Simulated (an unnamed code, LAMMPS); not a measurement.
## Electronic structure of amorphous Cd12Hg24S36 (72 atoms)

What does DFT give for amorphous Cd12Hg24S36 (72 atoms) as built?

Method: Kohn-Sham DFT, PBE, PAW (set soft_2), plane waves, in the unnamed code.

### 1. The structure

The cell holds 72 atoms: 12 Cd, 24 Hg and 36 S. Its edges and angles: a = 12.348 Å, b = 12.348 Å, c = 12.348 Å, α = 90.0°, β = 90.0°, γ = 90.0°. 72 atoms (12 Cd, 24 Hg, 36 S) placed at random at 6.45 g/cm³, melted at 2500 K for 10 ps at fixed volume with the Stillinger-Weber II-VI potential (Zhou et al., Phys. Rev. B 88, 085309 (2013)). Quenched from 2500 K to 100 K at 100 K/ps and fixed volume, held 5 ps, then minimised at fixed cell.

What the set-up can't give: The quench rate of 100 K/ps is orders of magnitude faster than experiment, which tends to freeze in extra defects. The starting topology of bonds comes from the classical model, and needn't be the one that DFT or experiment would give. Only the Γ point is sampled, in a cell whose shortest periodic width is 12 Å. No spin–orbit coupling is included, so levels derived from the heavy atoms are approximate.

### 2. The classical run that made the cell

A classical potential supplies the starting structure, since it reaches far longer times than DFT.

This step: classical MD, Stillinger-Weber II-VI potential (Zhou et al., Phys. Rev. B 88, 085309 (2013)) (LAMMPS 22 Jul 2025 - Update 4).

Contents of in.lmp:

```
# melt-quench of Cd12Hg24S36
units metal
atom_style atomic
boundary p p p
region box block 0 12.3485 0 12.3485 0 12.3485
create_box 3 box
mass 1 112.4140   # Cd
mass 2 200.5920   # Hg
mass 3 32.0600   # S
create_atoms 1 random 12 76850 NULL overlap 2.14 maxtry 2000
create_atoms 2 random 24 76857 NULL overlap 2.14 maxtry 2000
create_atoms 3 random 36 76864 NULL overlap 2.14 maxtry 2000
pair_style sw
pair_coeff * * CdTeZnSeHgS0.sw Cd Hg S
neigh_modify delay 0 every 1 check yes
thermo_style custom step time temp pe press density
thermo_modify norm yes
timestep 0.001
thermo 100
min_style cg
minimize 1e-4 1e-4 200 2000
reset_timestep 0
velocity all create 2500 76851 mom yes dist gaussian
fix lim all nve/limit 0.05
fix lan all langevin 2500 2500 0.1 76852 zero yes
thermo 500
run 1000 post no
unfix lim
unfix lan
thermo 1666
fix md all nvt temp 2500 2500 0.1
run 10000 post no
unfix md
thermo 2400
fix md all nvt temp 2500 100 0.1
run 24000 post no
unfix md
thermo 2500
fix md all nvt temp 100 100 0.1
run 5000 post no
unfix md
thermo 100
min_style cg
minimize 0 1e-3 2000 20000
write_dump all custom glass.dump id type xs ys zs modify sort id
```

Launch:

```bash
> lmp -in in.lmp -log none -nocite
```

Numbers of over 12 decimals in the logs are rounded to 6 here.

The program printed:

```text
LAMMPS (22 Jul 2025 - Update 4)
Created orthogonal box = (0 0 0) to (12.3485 12.3485 12.3485)
Created 12 atoms
Created 24 atoms
Created 36 atoms
   Step          Time           Temp          PotEng         Press         Density
         0   0              0              0.69907958     456512.7       6.4529669
        93   0.093          0             -1.8166809      5891.0252      6.4529669
Minimization stats:
  Stopping criterion = energy tolerance
  Energy initial, next-to-last, final =
     0.699079580339454  -1.81650788488074  -1.81668093626492
  Force two-norm initial, final = 107.98737 0.47438734
  Iterations, force evaluations = 93 157
   Step          Time           Temp          PotEng         Press         Density
         0   0              2500          -1.8166809      18905.885      6.4529669
       500   0.5            2694.9996     -1.4483656      61562.473      6.4529669
[... 10 lines left out ...]
[... 1 line left out ...]
   Step          Time           Temp          PotEng         Press         Density
[... 12 lines left out ...]
   Step          Time           Temp          PotEng         Press         Density
[... 1 line left out ...]
     37500   37.5           99.320221     -1.9643762      594.60421      6.4529669
     40000   40             91.858189     -1.9645821      1964.7357      6.4529669
   Step          Time           Temp          PotEng         Press         Density
     40000   40             91.858189     -1.9645821      1964.7361      6.4529669
     40085   40.085         91.858189     -1.9754805      43.963359      6.4529669
Minimization stats:
  Stopping criterion = force tolerance
  Energy initial, next-to-last, final =
     -1.96458213803792  -1.97548052902722   -1.9754805298519
  Force two-norm initial, final = 3.8266379 0.00082009677
  Iterations, force evaluations = 85 169
```

### 3. Plane-wave single point

One self-consistent run at the given positions yields energy and forces.

Contents of input.yaml:

```yaml
crystal:
  lattice:
    - [12.3485, 0.0, 0.0]
    - [0.0, 12.3485, 0.0]
    - [0.0, 0.0, 12.3485]
  atoms:
    - { symbol: Cd, position: [0.95293, 0.02792, 0.09141] }
    - { symbol: Cd, position: [0.7258, 0.09152, 0.69419] }
    - { symbol: Cd, position: [0.23364, 0.39629, 0.70807] }
    - { symbol: Cd, position: [0.70893, 0.85349, 0.9387] }
    - { symbol: Cd, position: [0.2063, 0.09618, 0.88174] }
    - { symbol: Cd, position: [0.21351, 0.73697, 0.54088] }
    - { symbol: Cd, position: [0.3605, 0.56275, 0.16679] }
    - { symbol: Cd, position: [0.83924, 0.55418, 0.68648] }
    - { symbol: Cd, position: [0.56003, 0.40941, 0.60705] }
    - { symbol: Cd, position: [0.99231, 0.70507, 0.23246] }
    - { symbol: Cd, position: [0.09764, 0.3693, 0.08465] }
    - { symbol: Cd, position: [0.60746, 0.57061, 0.90628] }
    - { symbol: Hg, position: [0.82976, 0.46004, 0.13609] }
    - { symbol: Hg, position: [0.46386, 0.64143, 0.36651] }
    - { symbol: Hg, position: [0.71485, 0.56575, 0.39489] }
    - { symbol: Hg, position: [0.04938, 0.13163, 0.62816] }
    - { symbol: Hg, position: [0.82662, 0.23976, 0.3336] }
    - { symbol: Hg, position: [0.55294, 0.08455, 0.06438] }
    - { symbol: Hg, position: [0.55048, 0.85788, 0.5767] }
    - { symbol: Hg, position: [0.34609, 0.99501, 0.34874] }
    - { symbol: Hg, position: [0.91919, 0.77868, 0.50886] }
    - { symbol: Hg, position: [0.45734, 0.96077, 0.82329] }
    - { symbol: Hg, position: [0.10701, 0.44386, 0.38082] }
    - { symbol: Hg, position: [0.11814, 0.5821, 0.86881] }
    - { symbol: Hg, position: [0.61371, 0.1219, 0.42108] }
    - { symbol: Hg, position: [0.38623, 0.31573, 0.96088] }
    - { symbol: Hg, position: [0.95548, 0.23266, 0.84341] }
    - { symbol: Hg, position: [0.59188, 0.33579, 0.18573] }
    - { symbol: Hg, position: [0.70216, 0.87348, 0.26357] }
    - { symbol: Hg, position: [0.2493, 0.86808, 0.13797] }
    - { symbol: Hg, position: [0.3413, 0.72678, 0.85796] }
    - { symbol: Hg, position: [0.97127, 0.86874, 0.77114] }
    - { symbol: Hg, position: [0.10515, 0.16202, 0.35914] }
    - { symbol: Hg, position: [0.28748, 0.1831, 0.16232] }
    - { symbol: Hg, position: [0.39738, 0.32296, 0.37852] }
    - { symbol: Hg, position: [0.90626, 0.37458, 0.56575] }
    - { symbol: S, position: [0.68749, 0.44588, 0.76497] }
    - { symbol: S, position: [0.8868, 0.44032, 0.34826] }
    - { symbol: S, position: [0.24984, 0.40135, 0.23308] }
    - { symbol: S, position: [0.74552, 0.98749, 0.09558] }
    - { symbol: S, position: [0.50626, 0.17306, 0.86386] }
    - { symbol: S, position: [0.29927, 0.16083, 0.47926] }
    - { symbol: S, position: [0.54046, 0.74195, 0.77979] }
    - { symbol: S, position: [0.01607, 0.56668, 0.07153] }
    - { symbol: S, position: [0.48256, 0.14982, 0.25335] }
    - { symbol: S, position: [0.01227, 0.03404, 0.89649] }
    - { symbol: S, position: [0.1124, 0.89824, 0.61867] }
    - { symbol: S, position: [0.74217, 0.23748, 0.85083] }
    - { symbol: S, position: [0.11575, 0.32281, 0.55516] }
    - { symbol: S, position: [0.33631, 0.02148, 0.02639] }
    - { symbol: S, position: [0.53419, 0.06775, 0.60912] }
    - { symbol: S, position: [0.18116, 0.30409, 0.89681] }
    - { symbol: S, position: [0.7658, 0.89017, 0.73453] }
    - { symbol: S, position: [0.9365, 0.66878, 0.82881] }
    - { symbol: S, position: [0.38431, 0.8183, 0.45057] }
    - { symbol: S, position: [0.74226, 0.93419, 0.45866] }
    - { symbol: S, position: [0.99632, 0.98508, 0.42486] }
    - { symbol: S, position: [0.76765, 0.6613, 0.99755] }
    - { symbol: S, position: [0.40881, 0.28927, 0.66998] }
    - { symbol: S, position: [0.0652, 0.64652, 0.41839] }
    - { symbol: S, position: [0.0572, 0.89739, 0.20945] }
    - { symbol: S, position: [0.28759, 0.03879, 0.6997] }
    - { symbol: S, position: [0.7286, 0.6912, 0.57539] }
    - { symbol: S, position: [0.78671, 0.68815, 0.23622] }
    - { symbol: S, position: [0.62627, 0.35123, 0.40948] }
    - { symbol: S, position: [0.2449, 0.68176, 0.04419] }
    - { symbol: S, position: [0.27904, 0.60868, 0.69365] }
    - { symbol: S, position: [0.85278, 0.1613, 0.54001] }
    - { symbol: S, position: [0.986, 0.21546, 0.18284] }
    - { symbol: S, position: [0.49578, 0.46422, 0.05127] }
    - { symbol: S, position: [0.4936, 0.59597, 0.58136] }
    - { symbol: S, position: [0.75386, 0.24568, 0.09011] }
kpoints:
  mp_grid: { grid: [1, 1, 1] }
hamiltonian:
  xc: pbe
scf:
  occupations: { method: gaussian, width: 0.025 }
output:
  forces: true
  stress: true
  populations: true
  dos:
    method: { smearing: { sigma: 0.15 } }
    de: 0.1
    projected: { site_lists: { Cd: [Cd], Hg: [Hg], S: [S] } }
  eigenvalues: true
  write_density: true
  write_potential: true
  volumetric_format: npy
```

Launch:

```bash
> dft run input.yaml --threads 8 --pin off --max-ram 15872MiB --backend cpu --events-out ev --progress --plain --runs-dir out
```

The program printed:

```text
Engine: dft, aarch64-unknown-linux-gnu
Pseudopotentials: kind: paw
Pseudopotential: Cd, paw, valence charge 20, recommended cutoff 420 eV (normal), Cd.paw
Pseudopotential: Hg, paw, valence charge 20, recommended cutoff 420 eV (normal), Hg.paw
Pseudopotential: S, paw, valence charge 6, recommended cutoff 420 eV (normal), S.paw
[... 5 lines on functional and potentials left out ...]
Crystal: 72 atoms, lattice volume = 1882.967 Å³
Basis set: ecut = 420 eV, 36785 PW (Γ), exchange–correlation on 180×180×180 points (8 copies of the dense FFT grid, shifted against one another)
Bands: 562, of which v1, the nominal top of the filled ones, is band 468 counted from 1 (467 counted from 0)
Symmetry: 1 space group operations
Space group: P1 (ITA 1), of the structure as read, at distance tolerance 1.2e-4 Å
k-points: 1
[...]
atom   8  Cd     0.06517204     0.37976241     0.01084498
[...]
atom  13  Hg     0.45084397    -0.30375617    -0.38667713
  atom  14  Hg    -0.09586389    -0.84524063    -0.53961204
[...]
atom  71  S     -0.36851781     0.61690162    -0.28235946
  atom  72  S     -0.07231485     1.41257570     0.93965009
  max |Σ_I F_I| component: 1.21e-5 eV/Å
--- Stress (GPa, compression-positive) ---
       -0.181113      -0.229119      -0.069906
       -0.229119      -0.313899       0.103764
       -0.069906       0.103764      -0.822581
  P = ⅓ Tr σ = -0.4392 GPa (-4.392 kbar)
--- Band table (eV) ---
  k-point 0: bands = ["-107.2441", "-107.2184", "-107.1186", "-107.1000", [... 546 levels ...], "13.5723", "13.6272", "13.7298", "13.7535", "13.8287", "13.8515", "13.9005", "13.9242", "13.9597", "14.0376", "14.0714", "14.1130"]
--- Löwdin populations: 72 sites ---
  site symbol       q [e]
     0     Cd     18.7471
     1     Cd     18.7956
     2     Cd     18.7953
[...]
71      S      6.6372
  spilling = 0.007770 (of n_electrons = 936.000000)
[key lines of the parts left out:]
SCF converged after 21 iterations
Free energy (F): -463045.110222 eV
Fermi energy:    7.681854 eV
```

Wall time 36 s (8 threads of Arm Neoverse V2, shared host); peak memory 3 GiB.

The run gave:

- free energy: -463045.1102 eV
- free energy per atom: -6431.1821 eV/atom
- SCF cycles: 21
- pressure: -0.4392 GPa
- r.m.s. force component: 0.436 eV/Å
- longest force: 1.698 eV/Å
- Fermi energy: 7.682 eV
- levels partly filled by over 2 per cent: 3
- spilling of the projection: 0.00777

Length of the force by element:

```csv
element,coordination,atoms,mean length of the force (eV/Å),spread,least,most
Cd,all,12,0.466,0.218,0.0656,0.856
Hg,all,24,0.631,0.241,0.216,1.07
S,all,36,0.770,0.395,0.215,1.70
```

Density of states as counts of states in windows of 1 eV (from the Fermi level), total and the larger projections:

```csv
from (eV),to (eV),total,Hg d,S p,Cd d,Hg s,S s
-14,-13,9.0,0.3,0.0,0.1,0.7,7.4
-13,-12,44.7,1.4,0.4,1.1,1.7,38.9
-12,-11,18.3,0.5,0.4,0.6,0.3,15.9
-11,-9,0.0,0.0,0.0,0.0,0.0,0.0
-9,-8,82.8,1.4,2.8,77.5,0.3,0.5
-8,-7,68.5,27.3,4.1,35.1,0.9,0.7
-7,-6,191.1,175.6,9.1,2.0,1.8,1.7
-6,-5,28.6,18.8,4.5,0.4,3.7,0.7
-5,-4,37.4,4.8,17.9,0.5,9.4,1.4
-4,-3,33.2,2.2,22.9,0.5,3.6,1.0
-3,-2,50.7,2.8,42.1,0.8,1.7,0.7
-2,-1,50.0,2.6,41.9,0.8,1.8,0.6
-1,0,33.8,1.1,27.3,0.3,2.5,0.5
0,1,25.0,0.4,14.9,0.1,6.5,0.4
1,2,20.1,0.2,8.8,0.0,7.2,0.4
2,3,18.9,0.1,5.3,0.0,3.0,0.4
3,4,27.5,0.1,4.4,0.0,1.0,0.3
4,5,33.7,0.1,2.2,0.0,0.6,0.1
```

The stored curve holds about 648 of the 936 electrons; the rest, give or take the few that broadening carries across the Fermi level, lie in deeper levels below its range.

The levels nearest the highest filled one (over half full), pooled over k-points and spins:

```csv
level less the highest filled one (eV),occupation
-0.390,2
-0.314,2
-0.238,2
-0.216,2
-0.088,2
0,1.47
0.0253,0.418
0.0389,0.115
0.0966,0
0.144,0
0.197,0
0.385,0
```

Electrostatic potential energy in the ac plane at fractional y = 0.566, with atoms of Cd and Hg and S within 0.2 Å of it. With pseudopotentials it is smooth inside the atoms' cores, unlike the true potential.

Ten even steps from '0' (-30 eV) to '9' (12 eV), each cell a mean:
```
98888899999999999986545689999999999
98622368999999999974212479999999999
96100027999999999874212379999999999
96100027999999999986444689999999999
98632468999999999999888999999999999
99988899877899999999999999986567899
99999998511589999999999999853224799
99999998400489999999999999742113689
99999999766799985458999999864335799
99999999999999850004899999988778999
99999999999999961015899999999999999
99999999999999987678999999999999999
99999999999999999999998754589999999
98788999999999988899996100038999999
98888999999999865689985000017999999
99999999999999865689997300158999999
99999999999999988899999876789999999
99999999999877899999999999999999999
99999999987433579999999999999999999
99999999984211358999999999999999999
45799999985312368999999999998899986
00279999998655689999999999999999961
10179999999988999999999999999999950
33689999999999999999888999999999985
```
Columns run along a (12.3 Å; values clipped at the 3rd and 97th percentile), rows up along c (12.3 Å). Atoms in or near the plane, at fractional coordinates: Cd at (0.36, 0.17), Cd at (0.84, 0.69), Cd at (0.61, 0.91), Hg at (0.71, 0.39), Hg at (0.12, 0.87), S at (0.02, 0.07).

Valence density in the ac plane at fractional y = 0.566, with atoms of Cd and Hg and S within 0.2 Å of it. It is the smooth field of the valence electrons, not physical close to the nuclei.

Values in e/Å³, 13 rows by 16 columns, each cell a mean:
```
 0  1  1  0  0  0  0  0  0  6  4  0  0  0  0  0
 0  7  8  1  0  0  0  0  1 10  6  0  0  0  0  0
 0  2  2  0  0  0  0  0  0  0  0  0  0  0  0  0
 0  0  0  0  1  1  0  0  0  0  0  0  2  9  2  0
 0  0  0  0  1  0  0  1  1  0  0  0  1  8  2  0
 0  0  0  0  0  0  0  1  1  0  0  0  0  0  0  0
 0  0  0  0  0  0  0  0  0  0  0  1  0  0  0  0
 0  0  0  0  0  0  0  1  0  0  2 10  3  0  0  0
 0  0  0  0  0  0  0  1  0  0  1  4  1  0  0  0
 0  0  0  0  0  0  0  0  0  0  0  0  0  0  0  0
 0  0  0  0  1 11  8  0  0  0  0  0  0  0  0  0
 1  1  0  0  0  4  3  0  0  0  0  0  0  0  0  1
 1  1  0  0  0  0  0  0  0  0  0  0  0  0  0  1
```
Columns run along a (12.3 Å), rows up along c (12.3 Å). Atoms in or near the plane, at fractional coordinates: Cd at (0.36, 0.17), Cd at (0.84, 0.69), Cd at (0.61, 0.91), Hg at (0.71, 0.39), Hg at (0.12, 0.87), S at (0.02, 0.07).

Within 0.4 eV of the Fermi level the largest share is S p (80 % of the projected weight).

### 4. Local order

Bonds and neighbours are counted at the geometry of the runs.

Density 6.45 g/cm³, 26.15 Å³ an atom.

Pair distribution functions g(r), in bins of 0.2 Å:

```csv
r (Å),total,S-S,S-Hg,S-Cd,Hg-Hg,Hg-Cd,Cd-Cd
2.40,0.09,0.00,0.00,0.56,0.00,0.00,0.00
2.60,3.67,0.00,5.58,10.91,0.00,0.00,0.00
2.80,1.19,0.14,3.24,0.23,0.00,0.34,0.00
3.00,0.72,1.30,1.08,0.00,0.00,0.30,0.00
3.20,0.86,1.49,0.79,0.17,1.73,0.00,0.00
3.40,0.72,1.17,0.24,0.00,2.66,0.45,0.00
3.60,0.82,0.71,0.54,0.41,1.59,1.98,0.00
3.80,0.82,0.56,0.42,0.36,1.79,2.34,0.75
4.00,1.14,1.78,0.71,0.43,1.15,1.98,1.31
4.20,1.65,2.54,0.88,0.98,1.35,2.65,4.12
4.40,1.40,1.68,1.12,1.62,0.81,1.77,1.61
4.60,0.86,0.98,0.99,0.50,0.73,0.73,1.47
4.80,0.94,0.76,0.86,1.12,1.58,0.67,0.93
5.00,1.00,0.88,1.00,1.39,0.93,0.73,1.25
5.20,0.77,0.64,0.70,1.28,0.68,0.67,0.37
5.40,0.78,0.72,0.92,1.06,0.35,0.45,1.06
5.60,0.89,0.71,1.30,0.94,0.66,0.41,0.32
5.80,0.96,0.89,1.21,0.93,0.70,0.77,0.62
6.00,1.05,0.90,1.33,0.96,0.43,1.52,0.30
```

Bonds by pair of elements; cutoffs follow the first minimum of g(r), held within bounds set by covalent radii, and pairs that aren't listed don't count as bonded:

```csv
pair A-B,cutoff (Å),bonds,mean length (Å),spread (Å),shortest (Å),B about A,A about B
S-Hg,3.15,90,2.75,0.161,2.53,2.5,3.75
S-Cd,2.98,45,2.59,0.059,2.47,1.25,3.75
```

The cutoff for S-Hg falls short of the minimum of g(r), so counts run low and odd coordinations can be artefacts.

How many atoms have how many bonded neighbours:

```csv
element,mean,2,3,4,5,6
Cd,3.75,0,3,9,0,0
Hg,3.75,1,9,9,5,0
S,3.75,5,8,16,5,2
```

Bond angles (no mean is given where the spread exceeds 20°):

```csv
angle,count,mean (°),spread (°)
S-Hg-S,132,-,-
Hg-S-Hg,99,-,-
Cd-S-Hg,88,107,19.7
S-Cd-S,63,109,7.2
Cd-S-Cd,18,114,10.5
```

Bond length by coordination (bonds to H left out):

```csv
element,coordination,atoms,mean bond length (Å)
Cd,3,3,2.56
Cd,4,9,2.59
Hg,2,1,2.67
Hg,3,9,2.67
Hg,4,9,2.73
Hg,5,5,2.87
S,2,5,2.65
S,3,8,2.66
S,4,16,2.69
S,5,5,2.71
S,6,2,2.79
```

Rings of the network by King's shortest-path rule, up to 12 atoms, one path for each pair of neighbours; H, halogens, alkali and alkaline-earth atoms are left out, and the last column divides by all other atoms, bonded or not:

```csv
ring size (atoms),rings,per network atom
4,22,0.306
6,71,0.986
8,50,0.694
10,5,0.069
12,1,0.014
```

For some of the pairs, g(r) has its first main peak near 3.1 Å (S-S), 2.7 Å (S-Hg), 2.6 Å (S-Cd), 3.5 Å (Hg-Hg) and 4.2 Å (Cd-Cd). Rings of 6 atoms are the most common (48 % of those counted); sizes run from 4 to 12, where the search stops.

Local excerpt of 9 atoms (numbers count through the whole input) about Cd9, picked at random; x, y, z are measured from there.

```csv
atom,x,y,z,distance (Å),bonds,Fx,Fy,Fz (eV/Å)
Cd9,0.00,0.00,0.00,0.00,4,-0.33,-0.16,0.15
S71,-0.82,2.30,-0.32,2.47,2,-0.37,0.62,-0.28
S59,-1.87,-1.48,0.78,2.51,2,-0.35,0.03,0.12
S37,1.57,0.45,1.95,2.55,3,-0.11,-0.68,0.14
S65,0.82,-0.72,-2.44,2.67,6,-0.72,0.14,-0.22
Hg35,-2.01,-1.07,-2.82,3.62,4,0.09,-0.32,0.69
Hg15,1.91,1.93,-2.62,3.77,4,0.07,0.36,0.61
Cd8,3.45,1.79,0.98,4.01,3,0.07,0.38,0.01
S63,2.08,3.48,-0.39,4.07,4,0.61,-0.48,-1.00
```

The column of bonds counts only the pairs S-Hg within 3.15 Å, S-Cd within 2.98 Å; other neighbours, such as metal atoms beside each other in a compound, aren't counted, and periodic images can show an atom twice.

### 5. What came out

```
free energy per atom       : -6431.1821 eV/atom
pressure                   : -0.4392 GPa
r.m.s. force component     : 0.436 eV/Å
wall time of the 1 DFT run : 36 s
```

What this shows: 3 levels are partly filled, by over 2 % (at Γ alone): no clear gap opens at this level. Levels of broken or missing bonds inside a gap of the host would look the same.

What to keep in mind: The geometry was minimised with a classical potential after classical dynamics and isn't relaxed at this level: its force components are 0.44 eV/Å r.m.s.

[Logs are printed without paths, hosts, clocks, repeated set-up lines and the standing remarks that a program may print on its own settings, such as how far it seeks lower states.]

[Hosts, paths, dates, database ids (printed as entryN), source tags and the programs' standing remarks are cut or masked in the printed files.]
